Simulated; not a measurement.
# The energy per atom of NiO (Fm-3m)

Aim: the relaxed structure and energy per atom of NiO (Fm-3m), a reference for formation energies.

Calculated with an electronic-structure code; plane-wave PAW DFT, PBEsol; relaxation of a reference phase for chemical potentials; PAW set soft_1.

In doubt: warnings of the run leave room for a lower electronic state, so energies may not be the lowest and differences between runs may mislead.

**1. Starting point**

Symmetry: Fm-3m, No. 225, cubic system. Conventional cell: a = 4.186 Å, b = 4.186 Å, c = 4.186 Å, α = 90.00°, β = 90.00°, γ = 90.00°. Nearest to Ni lie 6 O at 2.09 Å. Nearest to O lie 6 Ni at 2.09 Å. Farther neighbours and most contacts between anions are not listed.

**2. Reference phase**

Lattice and positions are set free, within the symmetry that the program keeps.

File pbesol/input.yaml:

```yaml
crystal:
  lattice:
    - [0.0, 2.0931688, 2.0931688]
    - [2.0931688, 0.0, 2.0931688]
    - [2.0931688, 2.0931688, 0.0]
  atoms:
    - { symbol: Ni, position: [0.0, 0.0, 0.0], spin: 1.5 }
    - { symbol: O, position: [0.5, 0.5, 0.5] }
magnetization:
  spin_polarized: true
basis:
  ecutwfc: 420
  xc_grid: 2
hamiltonian:
  xc: pbesol
  pseudopotentials: { kind: paw, paw: { folder: soft_1 }, xc_functional: pbe }
kpoints:
  mp_grid: { grid: [11, 11, 11] }
scf:
  occupations: { method: fermi_dirac, width: 0.01 }
  max_iter: 150
output:
  forces: true
  stress: true
relax:
  f_tol: 0.01
  max_steps: 60
  cell: {}
checkpoint:
  write: "../pbesol.run"
  compress: false
  write_wavefunctions: false
  write_every: 100000
```

Command:

```
$ dft run input.yaml --threads 4 --pin off --max-ram 6594MiB --backend cpu --events-out ev --progress --plain --runs-dir out
```

Numbers of over 12 decimals in the logs are rounded to 6 here.

What it wrote:

```text
[... repeated set-up lines and file paths are left out, and long positions are rounded to six places ...]
Engine: dft, aarch64-unknown-linux-gnu
Pseudopotentials: kind: paw
Pseudopotential: Ni, paw, valence charge 18, recommended cutoff 420 eV (normal), soft_1/Ni.paw
Pseudopotential: O, paw, valence charge 6, recommended cutoff 420 eV (normal), soft_1/O.paw
Functional definition: PBEsol
  exchange = pbesol_x
  correlation = pbesol_c
Crystal: 2 atoms, lattice volume = 18.342 Å³
Basis set: ecut = 420 eV, 339 PW (Γ), exchange–correlation on 40×40×40 points (8 copies of the dense FFT grid, shifted against one another)
Bands: 17, of which v1, the nominal top of the filled ones, is band 12 counted from 1 (11 counted from 0)
Symmetry: 48 space group operations
Space group: Fm-3m (ITA 225), of the structure as read, at distance tolerance 2.6e-5 Å
Magnetic group: BNS 225.116 (UNI 1618), of the structure as read, at distance tolerance 2.6e-5 Å
k-points: 56 of 1331
Non-local potential: Ni, projectors of the file, l = 0: 3, l = 1: 2, l = 2: 3, l = 3: 1
Non-local potential: O, projectors of the file, l = 0: 2, l = 1: 2, l = 2: 1
PAW form: soft (Blöchl's): semilocal exchange-correlation on the pseudo side does not see the compensation charge
PAW frozen core: Ni, regenerated for the run's functional, and the local potential with it (the file was generated under x = pbe(κ = 0.804, μ = 0.219515), c = pbe(β = 0.066725))
PAW frozen core: O, regenerated for the run's functional, and the local potential with it (the file was generated under x = pbe(κ = 0.804, μ = 0.219515), c = pbe(β = 0.066725))
PAW one-centre angular grid: Ni, 590 points (default); XC on 64 Gauss nodes
PAW one-centre angular grid: O, 110 points (default); XC on 64 Gauss nodes
Initial density: superposition of atomic densities (chi_scale 0.1, normalization cell, long waves kept (reshape's long-wave potential 0.00 eV rms))
Starting moments: Σ|m| = 1.5 μB on 1 of 2 sites
Initial wavefunctions: pseudopotential atomic-orbital guess
Functional: x = pbesol(κ = 0.804, μ = 0.123457), c = pbesol(β = 0.046)
SCF iter   1: F=—  HF=-6363.357319 eV  |F-HF|=—  |Δ(HF+E_count)|=         —  Δρ=1.57e-1 (↑8.06e-2 ↓1.57e-1)  dr2=7.36e0  dr2_m=2.98e-1  M=1.215 μB ∫|m|=1.216 μB  β_m=0.30  ethr=3.10e-3  ⟨swp⟩=4.3  Hψ=7983  notcnv=0
Mixer restart at iter 1: flushing history
preconditioner: auto → none  [insulator: Δε(μ)=0.046 eV  Ē_g=14.029 eV  σ=0.010 eV  W_gap=0.56  n_scr=8 (ndim 8)  ℏωp=34.7 eV  f_vac=0.000  D(μ)=1.22/eV (n_scr^D=14)  ε∞_Penn≈7.1]
SCF iter   2: F=—  HF=-6364.296599 eV  |F-HF|=—  |Δ(HF+E_count)|=   9.39e-1  Δρ=7.80e-2 (↑4.93e-2 ↓7.80e-2)  dr2=1.20e0  dr2_m=1.69e-1  M=1.588 μB ∫|m|=1.590 μB  β_m=0.26  ethr=3.10e-3  ⟨swp⟩=3.0  Hψ=5089  notcnv=0  defer=72
SCF iter   3: F=—  HF=-6363.875095 eV  |F-HF|=—  |Δ(HF+E_count)|=   4.22e-1  Δρ=3.93e-2 (↑1.74e-2 ↓3.93e-2)  dr2=8.27e-2  dr2_m=7.23e-2  M=1.501 μB ∫|m|=1.503 μB  β_m=0.62  ethr=3.10e-3  ⟨swp⟩=3.0  Hψ=3907  notcnv=0  defer=60
SCF iter   4: F=—  HF=-6364.257386 eV  |F-HF|=—  |Δ(HF+E_count)|=         —  Δρ=7.42e-3 (↑7.42e-3 ↓5.69e-3)  dr2=8.80e-3  dr2_m=3.11e-3  M=1.562 μB ∫|m|=1.568 μB  β_m=0.62  ethr=3.45e-4  ⟨swp⟩=3.2  Hψ=4516  notcnv=0  defer=59
Mixer restart at iter 4: flushing history
SCF iter   5: F=—  HF=-6364.262031 eV  |F-HF|=—  |Δ(HF+E_count)|=   4.64e-3  Δρ=7.29e-3 (↑7.29e-3 ↓5.45e-3)  dr2=1.36e-2  dr2_m=4.53e-4  M=1.554 μB ∫|m|=1.560 μB  β_m=0.49  ethr=3.67e-5  ⟨swp⟩=2.9  Hψ=4037  notcnv=0  defer=59
SCF iter   6: F=—  HF=-6364.255663 eV  |F-HF|=—  |Δ(HF+E_count)|=   6.37e-3  Δρ=4.95e-3 (↑1.84e-3 ↓4.95e-3)  dr2=1.87e-3  dr2_m=1.83e-3  M=1.533 μB ∫|m|=1.540 μB  β_m=0.54  ethr=3.67e-5  ⟨swp⟩=3.3  Hψ=4558  notcnv=0  defer=60
SCF iter   7: F=—  HF=-6364.256868 eV  |F-HF|=—  |Δ(HF+E_count)|=   1.21e-3  Δρ=3.19e-3 (↑1.95e-3 ↓3.19e-3)  dr2=3.06e-4  dr2_m=1.07e-3  M=1.525 μB ∫|m|=1.532 μB  β_m=0.31  ethr=7.80e-6  ⟨swp⟩=2.4  Hψ=3202  notcnv=0  defer=64
SCF iter   8: F=—  HF=-6364.257047 eV  |F-HF|=—  |Δ(HF+E_count)|=   1.78e-4  Δρ=2.02e-3 (↑1.69e-3 ↓2.02e-3)  dr2=7.45e-5  dr2_m=5.59e-4  M=1.516 μB ∫|m|=1.523 μB  β_m=0.44  ethr=1.28e-6  ⟨swp⟩=2.0  Hψ=2869  notcnv=0  defer=64
SCF iter   9: F=—  HF=-6364.257265 eV  |F-HF|=—  |Δ(HF+E_count)|=   2.18e-4  Δρ=6.39e-4 (↑6.39e-4 ↓3.55e-4)  dr2=1.50e-5  dr2_m=3.14e-5  M=1.505 μB ∫|m|=1.512 μB  β_m=0.65  ethr=3.11e-7  ⟨swp⟩=2.0  Hψ=3421  notcnv=0  defer=64
SCF iter  10: F=—  HF=-6364.257322 eV  |F-HF|=—  |Δ(HF+E_count)|=   5.78e-5  Δρ=1.62e-4 (↑1.41e-4 ↓1.62e-4)  dr2=9.72e-8  dr2_m=3.81e-6  M=1.495 μB ∫|m|=1.503 μB  β_m=0.82  ethr=6.24e-8  ⟨swp⟩=2.4  Hψ=3148  notcnv=0  defer=64
SCF iter  11: F=—  HF=-6364.257323 eV  |F-HF|=—  |Δ(HF+E_count)|=   2.59e-7  Δρ=2.30e-5 (↑2.30e-5 ↓1.94e-5)  dr2=3.47e-9  dr2_m=7.42e-8  M=1.494 μB ∫|m|=1.501 μB  β_m=0.83  ethr=4.05e-10  ⟨swp⟩=2.5  Hψ=3375  notcnv=0  defer=64
SCF iter  12: F=-6364.257323 eV  HF=-6364.257323 eV  |F-HF|=3.62e-8  |Δ(HF+E_count)|=   6.27e-9  Δρ=1.31e-5 (↑6.71e-6 ↓1.31e-5)  dr2=4.09e-8  dr2_m=7.68e-9  M=1.494 μB ∫|m|=1.501 μB  ethr=1.44e-11  ⟨swp⟩=1.8  Hψ=5963  notcnv=0
SCF 1 converged in 12 iterations: F = -6364.257323 eV  dr2 = 4.09e-8
  greatest PAW one-centre occupation: 1.002 electrons in one spin orbital (limit 2), on the Ni atom at site 0 (counted from 0), in its partial waves of l = 1
relax step   1: F+E_penalty+E_count = -6364.25732256 eV  Δ(F+E_penalty+E_count) = +0.000e0 eV  max|allowed force component| = 1.213e-29 eV/Å  Δτ_max = 0.0000 Å  P = -8.652 GPa  Ω = 18.342 Å³  (12 SCF iters, dr2 threshold 1.00e-7 eV, accepted)
[... the SCF cycles and remarks between the steps are left out from here to the last step ...]
relax step   2: F+E_penalty+E_count = -6364.27624885 eV  Δ(F+E_penalty+E_count) = -1.893e-2 eV  max|allowed force component| = 6.968e-30 eV/Å  Δτ_max = 0.0000 Å  P = -5.648 GPa  Ω = 17.951 Å³  energy of the carried Pulay correction = +1.249e-3 eV  (41 SCF iters, dr2 threshold 2.00e-7 eV, accepted)
relax step   3: F+E_penalty+E_count = -6364.28510169 eV  Δ(F+E_penalty+E_count) = -8.853e-3 eV  max|allowed force component| = 1.946e-29 eV/Å  Δτ_max = 0.0000 Å  P = +2.915 GPa  Ω = 17.261 Å³  energy of the carried Pulay correction = +3.525e-3 eV  (7 SCF iters, dr2 threshold 2.00e-7 eV, accepted)
relax step   4: F+E_penalty+E_count = -6364.28641908 eV  Δ(F+E_penalty+E_count) = -1.317e-3 eV  max|allowed force component| = 3.077e-29 eV/Å  Δτ_max = 0.0000 Å  P = +0.320 GPa  Ω = 17.457 Å³  energy of the carried Pulay correction = +2.870e-3 eV  (7 SCF iters, dr2 threshold 2.00e-7 eV, accepted)
relax step   5: F+E_penalty+E_count = -6364.28636181 eV  Δ(F+E_penalty+E_count) = +5.727e-5 eV  max|allowed force component| = 3.708e-29 eV/Å  Δτ_max = 0.0000 Å  P = -0.004 GPa  Ω = 17.481 Å³  energy of the carried Pulay correction = +2.789e-3 eV  (5 SCF iters, dr2 threshold 2.00e-7 eV, accepted)
relax step   6: F+E_penalty+E_count = -6364.28415810 eV  Δ(F+E_penalty+E_count) = +2.204e-3 eV  max|allowed force component| = 3.497e-29 eV/Å  Δτ_max = 0.0000 Å  P = -0.192 GPa  Ω = 17.481 Å³  stress off target by 1.92e-1 GPa  SCF on the basis re-selected at this cell (its energy is not comparable with the rows above)  (10 SCF iters)
relax step   7: F+E_penalty+E_count = -6364.28421344 eV  Δ(F+E_penalty+E_count) = -5.533e-5 eV  max|allowed force component| = 3.698e-30 eV/Å  Δτ_max = 0.0000 Å  P = -0.003 GPa  Ω = 17.467 Å³  energy of the carried Pulay correction = +4.647e-5 eV  (5 SCF iters, dr2 threshold 9.24e-8 eV, accepted)
iter 1 solved again at ethr=2.53e-9 eV; its pass at ethr=3.10e-3 eV (dr2=6.07e-7 eV) is discarded
SCF iter   1: F=—  HF=-6364.284158 eV  |F-HF|=—  |Δ(HF+E_count)|=         —  Δρ=4.86e-6 (↑4.86e-6 ↓3.47e-6)  dr2=1.40e-9  dr2_m=1.17e-9  M=1.301 μB ∫|m|=1.306 μB  β_m=0.65  ethr=2.53e-9  ⟨swp⟩=3.4  Hψ=14346  notcnv=0
SCF iter   2: F=—  HF=-6364.284158 eV  |F-HF|=—  |Δ(HF+E_count)|=   5.75e-9  Δρ=2.93e-6 (↑2.93e-6 ↓1.43e-6)  dr2=8.79e-10  dr2_m=3.64e-10  M=1.301 μB ∫|m|=1.306 μB  β_m=0.65  ethr=5.82e-12  ⟨swp⟩=2.0  Hψ=3239  notcnv=0
SCF iter   3: F=—  HF=-6364.284158 eV  |F-HF|=—  |Δ(HF+E_count)|=   3.10e-9  Δρ=2.68e-6 (↑1.20e-6 ↓2.68e-6)  dr2=1.59e-9  dr2_m=9.68e-11  M=1.301 μB ∫|m|=1.306 μB  β_m=0.65  ethr=3.66e-12  ⟨swp⟩=2.1  Hψ=2935  notcnv=0
SCF iter   4: F=—  HF=-6364.284158 eV  |F-HF|=—  |Δ(HF+E_count)|=  1.27e-11  Δρ=6.93e-7 (↑6.93e-7 ↓5.51e-7)  dr2=1.05e-11  dr2_m=5.47e-11  M=1.301 μB ∫|m|=1.306 μB  β_m=0.81  ethr=3.66e-12  ⟨swp⟩=2.2  Hψ=3133  notcnv=0
SCF iter   5: F=—  HF=-6364.284158 eV  |F-HF|=—  |Δ(HF+E_count)|=  2.90e-10  Δρ=7.97e-7 (↑3.54e-7 ↓7.97e-7)  dr2=1.10e-10  dr2_m=1.54e-11  M=1.301 μB ∫|m|=1.306 μB  β_m=0.81  ethr=1.00e-12  ⟨swp⟩=2.3  Hψ=2676  notcnv=0
SCF iter   6: F=—  HF=-6364.284158 eV  |F-HF|=—  |Δ(HF+E_count)|=  1.36e-11  Δρ=7.63e-8 (↑7.63e-8 ↓7.52e-8)  dr2=3.17e-12  dr2_m=3.80e-14  M=1.301 μB ∫|m|=1.306 μB  β_m=0.91  ethr=1.00e-12  ⟨swp⟩=2.4  Hψ=2764  notcnv=0
SCF iter   7: F=-6364.284158 eV  HF=-6364.284158 eV  |F-HF|=2.73e-12  |Δ(HF+E_count)|=  3.64e-12  Δρ=6.07e-8 (↑1.50e-8 ↓6.07e-8)  dr2=7.09e-13  dr2_m=9.44e-14  M=1.301 μB ∫|m|=1.306 μB  ethr=1.00e-12  ⟨swp⟩=3.3  Hψ=7076  notcnv=0
SCF 8 converged in 7 iterations: F = -6364.284158 eV  dr2 = 7.09e-13
relax step   8: F+E_penalty+E_count = -6364.28415831 eV  Δ(F+E_penalty+E_count) = +5.513e-5 eV  max|allowed force component| = 6.147e-30 eV/Å  Δτ_max = 0.0000 Å  P = -0.006 GPa  Ω = 17.467 Å³  stress off target by 5.99e-3 GPa  SCF on the basis re-selected at this cell (its energy is not comparable with the rows above)  (7 SCF iters)
basis re-selected at this cell: Δ(F+E_penalty+E_count) = +5.513e-5 eV, ΔP = -0.003 GPa vs the last step (what re-selecting the basis moved, of the pressure what is left beyond the Pulay correction that the steps carried, after the strain that the cell walked [...]
SCF converged after 7 iterations
Magnetization: 1.3009 μB (12.6504 up, 11.3496 down)
Absolute magnetization: 1.3043 μB (∫|ρ↑−ρ↓|, with the PAW one-centre terms)
Spin contamination: 0.0069 ħ² per cell (⟨S²⟩ above its minimum at these occupations)
Per-site moments (μB) at R_I (Å): [(1.062470, 0.849476), (0.193425, 0.849476)]
Free energy (F): -6364.284158 eV
Harris-Foulkes:  -6364.284158 eV  (|F-HF|=2.73e-12)
Internal energy: -6364.283745 eV  (E = F + TS)
E sigma→0 (E₀):  -6364.283951 eV
Entropy (-TS):   -0.000414 eV (-0.207 meV/atom)
Fermi energy:    15.064277 eV
--- Per-component energies (eV) ---
  E_band       = -312.231460
  E_kinetic    = 502.954990
  E_local      = -3221.938155  (includes V_loc(G=0)·N_el)
  E_nonlocal   = -56.993135
  E_hartree    = 1670.054889
  E_xc         = -180.773841
  E_vxc        = -233.381804  (∫ρ·V_xc dr)
  E_paw        = -1781.036058  (= ΣΔE_a)
  E_vpaw       = -642.984708  (= ΣTr[D̂ρ^β])
  E_aug_tail   = 0.001511  (compensation charges beyond the density's cutoff)
  E_ewald      = -3296.786522
  E_core_change = 0.232577  (= ΣΔE_core)
  E_smearing   = -0.000414  (= −TS)
  E_closure    = 0.000000  (closes the sum)
  Σ components = -6364.284158   (vs F -6364.284158, Δ=0.00e0)
--- Forces (eV/Å), atoms counted from 1 ---
  atom   1  Ni    -0.00000000     0.00000000    -0.00000000
  atom   2  O      0.00000000    -0.00000000    -0.00000000
  max |Σ_I F_I| component: 1.08e-29 eV/Å
--- Stress (GPa, compression-positive) ---
       -0.005990       0.000000       0.000000
        0.000000      -0.005990       0.000000
        0.000000       0.000000      -0.005990
  P = ⅓ Tr σ = -0.0060 GPa (-0.060 kbar)
--- Relaxed structure (6 steps of the walk, 6 accepted, 2 SCFs on fresh bases) ---
  F+E_penalty+E_count = -6364.28415831 eV   max|allowed force component| = 6.147e-30 eV/Å   (the final SCF, on the basis selected at the relaxed cell)
  cell:  # Å, volume = 17.4667 Å³
    - [0, 2.059336, 2.059336]
    - [2.059336, 0, 2.059336]
    - [2.059336, 2.059336, 0]
  atoms:
    - { symbol: Ni, position: [0, 0, 0] }
    - { symbol: O, position: [0.5, 0.5, 0.5] }
```

Wall time 12 s (4 threads of Arm Neoverse V1, shared host); peak memory 0.35 GiB.

Relaxation path:

```csv
step,energy less that of the first step (eV),largest force component (eV/Å),pressure (GPa),volume (Å³)
1,0.0000,0.0000,-8.65,18.34
2,-0.0189,0.0000,-5.65,17.95
3,-0.0278,0.0000,2.91,17.26
4,-0.0291,0.0000,0.32,17.46
5,-0.0290,0.0000,0.00,17.48
6,-0.0268,0.0000,-0.19,17.48
7,-0.0269,0.0000,0.00,17.47
8*,-0.0268,0.0000,-0.01,17.47
```

Relaxation steps marked * repeat the geometry before them on a plane-wave basis chosen anew for their cell, so energy and pressure can jump there. The log counts 2 steps on a newly chosen plane-wave basis, not all of them marked here; energy and pressure can jump at such steps.

The run keeps the 48 symmetry operations that it works with, so distortions that break them were not tested.

```csv
"conventional cell, symmetrised",before,after,change
a (Å),4.186,4.119,-1.6 %
b (Å),4.186,4.119,-1.6 %
c (Å),4.186,4.119,-1.6 %
volume (Å³/atom),9.17,8.73,-4.8 %
```

The relaxed structure:

```xyz
2
Lattice="0.0000 2.0593 2.0593 2.0593 0.0000 2.0593 2.0593 2.0593 0.0000" Properties=species:S:1:pos:R:3 pbc="T T T"
Ni    0.0000    0.0000    0.0000
O     2.0593    2.0593    2.0593
```

This step gave:

- total moment: 1.301 μB
- integral of the absolute spin density: 1.304 μB
- site moments: 1.062, 0.1934 μB
- spin contamination: 0.006942
- energy per atom on the program's zero: -3182.1420 eV

Site moment by atom:

```csv
atom,site moment (μB)
Ni1,1.06
O2,0.19
```

The relaxation ends with a pressure of -0.01 GPa.

**3. Outcome**

| Quantity | Value |
| --- | --- |
| formation energy from Ni (fcc) and O (O2 molecule) | -0.508 eV/atom |
| volume per atom, start and end | 9.17 and 8.73 Å³ |
| cell vectors at the end, lengths | 2.912, 2.912, 2.912 Å |
| total moment per atom | 0.65 μB |

In words: The cell shrank by 4.8 % in volume. The energy per atom is on the program's own zero and has a meaning only in differences between runs alike. One magnetic start was tried, so a lower magnetic order may exist.

[Logs are printed without paths, hosts, clocks, repeated set-up lines and the standing remarks that a program may print on its own settings, such as how far it seeks lower states.]

[Elemental Th, Pa, Ac and Ra were run at their measured lattice, without relaxation.]

[Hosts, paths, dates, database ids (printed as entryN), source tags and the programs' standing remarks are cut or masked in the printed files.]
